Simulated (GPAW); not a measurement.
## Quasiparticle gap of LiBr (P6_3mc) in GPAW

How does a plane-wave GW calculation on LiBr (P6_3mc) run from the first input to the gap?

Method: LDA and many-body steps on it, plane waves, in GPAW 26.7.0.

## 1. Starting point

It takes space group P6_3mc (No. 186, hexagonal). Conventional cell: a = 4.140 Å, b = 4.140 Å, c = 6.693 Å, α = 90.00°, β = 90.00°, γ = 120.00°. Li has 4 Br at 2.52 to 2.54 Å nearest. Nearest to Br lie 4 Li at 2.52 to 2.54 Å. Farther neighbours and most contacts between anions are not listed.

The cell and positions are those that the Materials Project relaxed with its own functionals (PBE, PBE+U or r2SCAN), kept fixed. This is not the form that LiBr usually takes at ambient conditions.

## 2. Ground state

This step: GPAW 26.7.0; DFT, LDA, plane waves, PAW.

The ground-state density comes first.

run.py

```python
import json
import numpy as np
from gpaw.mpi import world
from ase import Atoms
from gpaw import GPAW, PW, FermiDirac

atoms = Atoms(['Li', 'Li', 'Br', 'Br'],
    cell=[[4.1398709784, 0.0000000000, 0.0000000000],
      [-2.0699354892, 3.5852334357, 0.0000000000],
      [0.0000000000, 0.0000000000, 6.6932914900]],
    scaled_positions=[[0.6666666667, 0.3333333333, 0.8768752400],
      [0.3333333333, 0.6666666667, 0.3768752400],
      [0.6666666667, 0.3333333333, 0.4981227600],
      [0.3333333333, 0.6666666667, 0.9981227600]],
    pbc=(True, True, True))
calc = GPAW(mode=PW(600),
    xc='LDA',
    kpts={'size': (6, 6, 4), 'gamma': True},
    occupations=FermiDirac(0.001),
    nbands=-8,
    convergence={'density': 1e-6, 'bands': -3},
    maxiter=100,
    txt='gs.txt')
atoms.calc = calc
res = {'energy': atoms.get_potential_energy()}
kpts = calc.get_ibz_k_points()
res['kpts'] = kpts
res['eigenvalues'] = [calc.get_eigenvalues(kpt=k) for k in range(len(kpts))]
res['n_electrons'] = calc.get_number_of_electrons()
calc.write('gs.gpw')

if world.rank == 0:
    with open('result.json', 'w') as f:
        json.dump(res, f, default=lambda x: x.tolist())
```

Run with:

```console
mpirun -n 4 gpaw python run.py
```

Numbers of over 12 decimals in the logs are rounded to 6 here.

The log of the run:

```text
__  _  _
 | _ |_)|_||  |
 |__||  | ||/\| - 26.7.0

Input parameters:
  mode=PW(ecut=600.0),
  convergence={'density': 1e-06, 'bands': -3},
  kpts=MonkhorstPack(size=(6, 6, 4), gamma=True),
  maxiter=100,
  nbands=-8,
  occupations=Occupations(name='fermi-dirac', width=0.001, fixmagmom=False),
  xc=XC(name='LDA')
  [... matrices ...]
Diagonalizing LCAO Hamiltonian
Converting LCAO to pw mode

        Br
            Li

            Br
        Li

Atoms  # Å, Bohr magnetons
|   | symbol |         x |        y |        z |    initial magnetic moments |
| 0 |     Li |  2.069935 | 1.195078 | 5.869182 | ( 0.0000,  0.0000,  0.0000) |
| 1 |     Li | -0.000000 | 2.390156 | 2.522536 | ( 0.0000,  0.0000,  0.0000) |
| 2 |     Br |  2.069935 | 1.195078 | 3.334081 | ( 0.0000,  0.0000,  0.0000) |
| 3 |     Br | -0.000000 | 2.390156 | 6.680727 | ( 0.0000,  0.0000,  0.0000) |

Unit cell  # Å
| periodic |         x |        y |        z |  lengths |     angles |
|      yes |  4.139871 | 0.000000 | 0.000000 | 4.139871 |  90.000000 |
|      yes | -2.069935 | 3.585233 | 0.000000 | 4.139871 |  90.000000 |
|      yes |  0.000000 | 0.000000 | 6.693291 | 6.693291 | 120.000000 |

Number of symmetries: 6
Symmetry operations  # r_c * U_cc + t_c -> r_c
|   | kind |            matrix            |
| 0 |  σ   |  1, 1, 0,  0,-1, 0,  0, 0, 1 |
| 1 |  E   |  1, 0, 0,  0, 1, 0,  0, 0, 1 |
| 2 |  C3  |  0, 1, 0, -1,-1, 0,  0, 0, 1 |
| 3 |  σ   |  0,-1, 0, -1, 0, 0,  0, 0, 1 |
| 4 |  σ   | -1, 0, 0,  1, 1, 0,  0, 0, 1 |
| 5 |  C3  | -1,-1, 0,  1, 0, 0,  0, 0, 1 |

BZ-sampling:
  Number of BZ points: 144
  Number of IBZ points: 24

  Monkhorst-Pack size: [6, 6, 4]
  Monkhorst-Pack shift: [0.083333, 0.083333, 0.125]

K-points  # in reciprocal-cell coordinates
|     |                                coordinates |     weight |
|   0 | (  0.00000000,   0.00000000,   0.00000000) | 0.00694444 |
|   1 | (  0.00000000,   0.00000000,   0.25000000) | 0.01388889 |
|   2 | (  0.00000000,   0.00000000,   0.50000000) | 0.00694444 |
|   3 | (  0.16666667,   0.00000000,  -0.25000000) | 0.04166667 |
|   4 | (  0.16666667,   0.00000000,   0.00000000) | 0.04166667 |
|   5 | (  0.16666667,   0.00000000,   0.25000000) | 0.04166667 |
|   6 | (  0.16666667,   0.00000000,   0.50000000) | 0.04166667 |
|   7 | (  0.33333333,  -0.16666667,   0.00000000) | 0.04166667 |
|   8 | (  0.33333333,  -0.16666667,   0.25000000) | 0.08333333 |
|   9 | (  0.33333333,  -0.16666667,   0.50000000) | 0.04166667 |
| ... |                                            |            |
|  23 | (  0.50000000,   0.50000000,   0.50000000) | 0.02083333 |

Plane wave coefficients: 3348
Cutoff: 600.0 eV

Spin-components: 1 (collinear spins)
Bands:           16
Projectors:      16
Spin-degeneracy: 2
Datatype:        complex128

  Storage: CPU
  Wave functions: 20_551_680 bytes (5_137_920 per core)
  Projectors: 26_974_080 bytes (6_743_520 per core)
  [... matrices ...]
Parallelization:
  kpt:    4
  domain: 1
  band:   1

Density:
  Valence electrons: 16.0
  Components: 1
  Grid points: [24 24 40]
  Charge: 0.0  # |e|

Potential:
  Grid points: [24 24 40]

species:
  Li:
    name:    Lithium
    Z:       3.0
    valence: 1
    core:    2
    charge:  0.0  # [|e|]
    compensation charges:
      type: gauss
      rc: 0.33  # [Å]
      lmax: 2
    cutoffs:
      filter: 1.91  # [Å]
      core: 2.55  # [Å]
    projectors
    | kind |    occ | energy [eV] | rcut [Å] |
    |   2s |  1.000 |      -2.874 |    1.058 |
    |   2p |  0.000 |      -1.126 |    1.058 |
    |    s |        |      24.338 |    1.058 |

    Using partial waves for Li as LCAO basis

  Br:
    name:    Bromine
    Z:       35.0
    valence: 7
    core:    28
    charge:  0.0  # [|e|]
    compensation charges:
      type: gauss
      rc: 0.35  # [Å]
      lmax: 2
    cutoffs:
      filter: 1.98  # [Å]
      core: 2.38  # [Å]
    projectors
    | kind |    occ | energy [eV] | rcut [Å] |
    |   4s |  2.000 |     -20.306 |    1.111 |
    |   4p |  5.000 |      -8.003 |    1.111 |
    |    s |        |       6.906 |    1.111 |
    |    p |        |      19.208 |    1.111 |
    |    d |        |       0.000 |    1.111 |

    Using partial waves for Br as LCAO basis

Reference energy: -142024.306368  # eV

eigensolver:
  PPCG
  Converge bands: -3
  niter=2

density mixing:
  MSR1-Mixer
  Pratt-step length: 0.05
  Maximum mixing coefficient: 0.75
  Old densities: 10
  SVD Regularization: 0.005
  Good broyden scale: 1.0
  Trust region scale: 1.0
  Backstep threshold: 4.0
  History deletion threshold: 6.0
  Fourier metric: weight=20.0, sigma=0.015

occupation numbers:
  Fermi-Dirac:
    width: 0.0010  # eV

poisson solver:
  ecut: 4800.0  # eV

xc functional:
  name: None

Initialization done in: 0.715 s

convergence criteria:
- Maximum integral of absolute [dens]ity change: 1e-06 electrons / valence electron
- Maximum [total energy] change in last 3 cyles: 0.0005 eV / valence electron
- Maximum integral of absolute [eigenst]ate change: 4e-08 eV^2 / valence electron
maximum number of iterations: 100

SCF iterations
|iter     |     time |      energy | eigst |  dens |
|iter:   1|  |  -14.559699 | +0.57 |       |
|iter:   2|  |  -14.553180 | -1.00 | -1.20 |
|iter:   3|  |  -14.509377 | -1.76 | -1.22 |
|iter:   4|  |  -14.509396 | -2.63 | -1.81 |
|iter:   5|  |  -14.509442c| -3.73 | -2.44 |
|iter:   6|  |  -14.509445c| -5.01 | -2.91 |
|iter:   7|  |  -14.509445c| -5.61 | -4.16 |
|iter:   8|  |  -14.509445c| -6.91 | -4.60 |
|iter:   9|  |  -14.509445c| -7.75c| -5.80 |
|iter:  10|  |  -14.509445c| -8.42c| -6.40c|

Converged in 10 steps
SCF loop duration: 3.635 s (0.363 s/step)
Energy contributions relative to reference atoms: (reference = -142024.306368)
  [... matrices ...]
Energy contributions:
  Kinetic:          18.051438
  Coulomb:         -18.837470
  Zero:             -0.025946
  External:          0.000000
  Xc:              -13.697467
  Entropy:          -0.000000
  Spinorbit:         0.000000
  ----------------------------
  Free energy:     -14.509445
  Extrapolated:    -14.509445

dipole moment: (0.000000, 0.000000, 27.494764)  # |e|*Ang

Fermi level: 1.140
Eigenvalues  # (at kpt = [0.000, 0.000, 0.000])
| band index |      eig [eV] | occ [0-2] |
|          0 |       -13.935 |     2.000 |
|          1 |       -13.667 |     2.000 |
|          2 |        -3.209 |     2.000 |
|          3 |        -1.376 |     2.000 |
|          4 |        -1.376 |     2.000 |
|          5 |        -1.019 |     2.000 |
|          6 |        -1.019 |     2.000 |
|          7 |        -0.978 |     2.000 |
|          8 |         3.654 |     0.000 |
|          9 |         5.687 |     0.000 |
|         10 |         7.466 |     0.000 |
|         11 |         7.466 |     0.000 |
|         12 |         7.841 |     0.000 |
|         13 |         8.424 |     0.000 |
|         14 |         8.424 |     0.000 |
|         15 |         8.933 |     0.000 |

Gap: 4.632 eV
Transition (v -> c):
  (s=0, k=0, n=7, [0.00, 0.00, 0.00]) -> (s=0, k=0, n=8, [0.00, 0.00, 0.00])
No difference between direct/indirect transitions
# Writing to gs.gpw (mode='')
  [... matrices ...]
```

It took 5.8 s on 4 MPI ranks of Arm Neoverse V2, shared host; peak memory 0.71 GiB; 23 s of CPU time.

Numbers from this step:

- total energy: -14.51 eV
- gap: 4.632 eV
- k of the valence top: 0, 0, 0
- k of the conduction bottom: 0, 0, 0
- least direct gap: 4.632 eV

The gap is direct, at Γ.

## 3. Empty states on the mesh, 3×3×2 mesh, 344 bands

The sums over transitions need many empty states on a uniform mesh; this step solves for them.

run.py

```python
import json
import numpy as np
from gpaw.mpi import world
from gpaw import GPAW

calc = GPAW('gs.gpw').fixed_density(kpts={'size': (3, 3, 2), 'gamma': True},
    parallel={'domain': 1, 'band': 1},
    txt='nscf.txt')
calc.diagonalize_full_hamiltonian(nbands=344)
calc.write('full.gpw', mode='all')
res = {}
kpts = calc.get_ibz_k_points()
res['kpts'] = kpts
res['eigenvalues'] = [calc.get_eigenvalues(kpt=k) for k in range(len(kpts))]
res['n_electrons'] = calc.get_number_of_electrons()

if world.rank == 0:
    with open('result.json', 'w') as f:
        json.dump(res, f, default=lambda x: x.tolist())
```

Run with:

```console
mpirun -n 4 gpaw python run.py
```

The log of the run:

```text
Diagonalizing LCAO Hamiltonian
Converting LCAO to pw mode
convergence criteria:
- Maximum integral of absolute [eigenst]ate change: 4e-08 eV^2 / valence electron
maximum number of iterations: 100

SCF iterations
|iter     |     time |      energy | eigst |  dens |
|iter:   1|  |             | +0.56 |       |
|iter:   2|  |             | -1.01 |       |
|iter:   3|  |             | -1.55 |       |
[...]
|iter:   9|  |             | -6.36 |       |
|iter:  10|  |             | -6.99 |       |
|iter:  11|  |             | -7.95c|       |
SCF steps: 11
  __  _  _
 | _ |_)|_||  |
 |__||  | ||/\| - 26.7.0

Input parameters:
  mode=PW(ecut=600.0),
  convergence={'density': 1e-06, 'bands': -3},
  gpts=array([24, 24, 40]),
  kpts=MonkhorstPack(size=(3, 3, 2), gamma=True),
  maxiter=100,
  nbands=16,
  occupations=Occupations(name='fermi-dirac', width=0.001, fixmagmom=False),
  parallel={'domain': 1, 'band': 1},
  xc=XC(name='LDA')
Matrix size: 3345x3345
# Writing to full.gpw (mode='all')
  [... matrices ...]

timing:  # [seconds]
  Total: 57.339  # ━━━━━━━━━━━━━━━━━━━━━━━━━━━━━━━━━━━━━━━━━━━━━━━━━━━━━━━━━━
```

The job ended after 61 s (4 MPI ranks; peak memory 3.5 GiB; 4 min of CPU time).

This step gave:

```yaml
gap: 4.632 eV
k_of_the_valence_top: 0, 0, 0
k_of_the_conduction_bottom: 0, 0, 0
least_direct_gap: 4.632 eV
k_points_computed: 6
lowest_point_of_the_top_converged_band_above_the_valence_top: 126.0476 eV
```

On this mesh the gap is 4.632 eV.

## 4. Screening and self-energy, 3×3×2 mesh, 155 bands, screening to 78 eV

Now the one-shot GW correction: screening in the RPA, then the self-energy of the levels asked for.

This step: G0W0 on LDA, plane waves, PAW.

run.py

```python
import json
import numpy as np
from gpaw.mpi import world
from gpaw.response.g0w0 import G0W0

gw = G0W0('full.gpw',
    filename='gw',
    kpts=[0],
    bands=(6, 10),
    ecut=78,
    nbands=155,
    integrate_gamma='WS',
    ppa=True)
gw.calculate()
res = {mode: {k: v for k, v in r.items() if k != 'sigma_eskwn'}
       for mode, r in gw.all_results.items()}

if world.rank == 0:
    with open('result.json', 'w') as f:
        json.dump(res, f, default=lambda x: x.tolist())
```

Run with:

```console
mpirun -n 4 gpaw python run.py
```

The log of the run:

```text
Using integrator: PointIntegrator
FrequencyGridDescriptor(from 0.000+0.000j to 0.000+27.211j eV, 2 points)
Nonperiodic BCs:  [False False False]
Using integrator: PointIntegrator
FrequencyGridDescriptor(from 0.000+0.000j to 0.000+27.211j eV, 2 points)
Nonperiodic BCs:  [False False False]
  ___  _ _ _
 |   || | | |
 | | || | | |
 |__ ||_____|
 |___|

BZ k-points: Symmetries present (total): 6

  [... matrices ...]
18 k-points: 3 x 3 x 2 Monkhorst-Pack grid + [0.000000,0.000000,1/4]
6 k-points in the irreducible part of the Brillouin zone
       k-points in crystal coordinates                weights
   0:     0.00000000    0.00000000    0.00000000          1/18
   1:     0.00000000    0.00000000    0.50000000          1/18
   2:     0.33333333    0.00000000    0.00000000          6/18
   3:     0.33333333    0.00000000    0.50000000          6/18
   4:     0.33333333    0.33333333    0.00000000          2/18
   5:     0.33333333    0.33333333    0.50000000          2/18

Distributing spins, k-points and bands (1 x 1 x 4) over 4 processes
Number of blocks: 1

Quasi particle states:
k-points (IBZ indices): [0]
Band range: (6, 10)
  [... matrices ...]
Computational parameters:
Plane wave cut-off: 78 eV
Number of bands: 155
Coulomb cutoff: None
Broadening: 0.1 eV

fxc modes: GW
Kernel: RPA
Using Godby-Needs plasmon-pole approximation:
  Fitting energy: i*E0, E0 = 1.000 Hartree
Summing all q:

Calculating screened Coulomb potential
No Coulomb truncation
FrequencyGridDescriptor(from 0.000+0.000j to 0.000+27.211j eV, 2 points)
Removing empty qpoint cache files...

Calculating chi0 body with:
    Ground state adapter containing:
    Number of spins: 1
    Number of kpoints: 18
    Number of irreducible kpoints: 6
    Number of completely occupied states: 8
    Number of partially occupied states: 8
    Occupied states memory: 2.8125 M / cpu

    Linear response parametrization:
    q_c: [0.0, 0.0, 0.0]
    Number of frequency points: 2
    Planewave cutoff: 78.0
    Number of bands: 155
    Number of planewaves: 147
    Broadening (eta): 1e-06
    comm.size: 4
    kncomm.size: 4
    blockcomm.size: 1

    Memory estimate of potentially large arrays:
        chi0_wGG: 0.659454 M / cpu
Integrating chi0 body.

Symmetries of q_c:
    Direct symmetries (Uq -> q): 6
    Indirect symmetries (TUq -> q): 6
In total 12 allowed symmetries.

  [... matrices ...]
6 groups of equivalent kpoints. 66.666667% reduction.

Integral kind: response function
Integrating chi0 head and wings.

Symmetries of q_c:
    Direct symmetries (Uq -> q): 6
    Indirect symmetries (TUq -> q): 6
In total 12 allowed symmetries.

  [... matrices ...]
6 groups of equivalent kpoints. 66.666667% reduction.

Integral kind: response function wings

Calculating chi0 body with:
    Ground state adapter containing:
    Number of spins: 1
    Number of kpoints: 18
    Number of irreducible kpoints: 6
    Number of completely occupied states: 8
    Number of partially occupied states: 8
    Occupied states memory: 2.8125 M / cpu

    Linear response parametrization:
[... the further q-points ...]

Results:
f:      Occupation numbers
eps:     KS-eigenvalues [eV]
vxc:     KS vxc [eV]
exx:     Exact exchange [eV]
sigma:   Self-energies [eV]
dsigma:  Self-energy derivatives
Z:       Renormalization factors
qp:      QP-energies [eV]

k-point 0 (0): (0.000, 0.000, 0.000)                GW
band       f     eps     vxc     exx   sigma  dsigma       Z      qp
                                                                   GW
   6   1.000  -1.019 -16.290 -19.859   1.917  -0.220   0.820  -2.374
   7   1.000  -0.978 -16.320 -19.825   1.887  -0.220   0.820  -2.304
   8   0.000   3.654  -9.031  -4.773  -2.958  -0.169   0.856   4.766
   9   0.000   5.687  -9.070  -4.486  -3.110  -0.176   0.851   6.940
```

Elapsed: 16 s, on 4 MPI ranks; peak memory 1.3 GiB; 62 s of CPU time.

Numbers from this step:

```yaml
g0w0_gap_on_the_points_computed: 7.071 eV
least_direct_g0w0_gap_on_the_computed_points: 7.071 eV
z_at_the_valence_top: 0.8200
z_at_the_conduction_bottom: 0.8555
starting_gap_on_the_mesh: 4.632 eV
k_of_the_valence_top: 0, 0, 0
k_of_the_conduction_bottom: 0, 0, 0
```

The gap on the mesh goes from 4.63 eV to 7.07 eV, a correction of +2.44 eV.

Limits: finite bands, cutoff and mesh; no spin-orbit coupling; coarse k mesh. v1 is the top filled band, c1 the lowest empty one. The levels before and after the correction (eV, zero at the valence-band top of each column):

```tsv
	conduction bottom	valence top
Kohn-Sham	4.63	0.00
G0W0	7.07	0.00
```

```tsv
	level	energy (eV)
Kohn-Sham	Γ v2	-0.042
Kohn-Sham	Γ v1	0.000
Kohn-Sham	Γ c1	4.632
Kohn-Sham	Γ c2	6.664
G0W0	Γ v2	-0.070
G0W0	Γ v1	0.000
G0W0	Γ c1	7.071
G0W0	Γ c2	9.244
```

## 5. Where the time went

Times are wall times on 4 MPI ranks of Arm Neoverse V2, shared host, good to a factor of about two.

```tsv
step	time	share	memory (GiB)
ground state	5.8 s	7 %	0.71
empty states on the mesh	61 s	74 %	3.5
screening and self-energy	16 s	19 %	1.3
```

## 6. Summary of results

| Quantity | Value |
| --- | --- |
| LDA gap | 4.63 eV, direct |
| G0W0 gap on the mesh | 7.07 eV |
| GW settings | 3×3×2 mesh, 155 bands, screening to 78 eV, Godby-Needs plasmon pole |
| known limits | not at the basis limit; no spin-orbit coupling; coarse k mesh |

In words: G0W0 moves the gap on the mesh from 4.63 eV to 7.07 eV (+2.44 eV), with Z of 0.82 and 0.86 at the edges. Only 1 of the mesh's irreducible points was corrected, so a valley elsewhere could overtake. The dearest step here is «empty states on the mesh». Bands and cutoff are finite, so the gap is not at the basis limit. The miss can reach some tenths of an eV and take either sign; the mesh is an error of its own. These stock PAW sets were not made for GW; the filled d or f shell of Br lies in the frozen core, which bears on start and correction. In the G0W0 run levels were corrected at 1 k point alone, so a gap called «on the mesh» is the least over those, and an edge elsewhere would be missed. The 3×3×2 mesh is coarse for this cell, which bears on the long-range parts of exchange and screening. The many-body steps are scalar-relativistic: spin-orbit coupling is not in them.

[Paths, hosts, dates, memory and timing lines, banners, echoed tables and standing remarks are left out of the program output.]

[Logs are printed without paths, hosts, clocks, repeated set-up lines and the standing remarks that a program may print on its own settings, such as how far it seeks lower states.]

[Runs of the session that timed out or met a known fault of the program may be left out.]

[Hosts, paths, dates, database ids (printed as entryN), source tags and the programs' standing remarks are cut or masked in the printed files.]
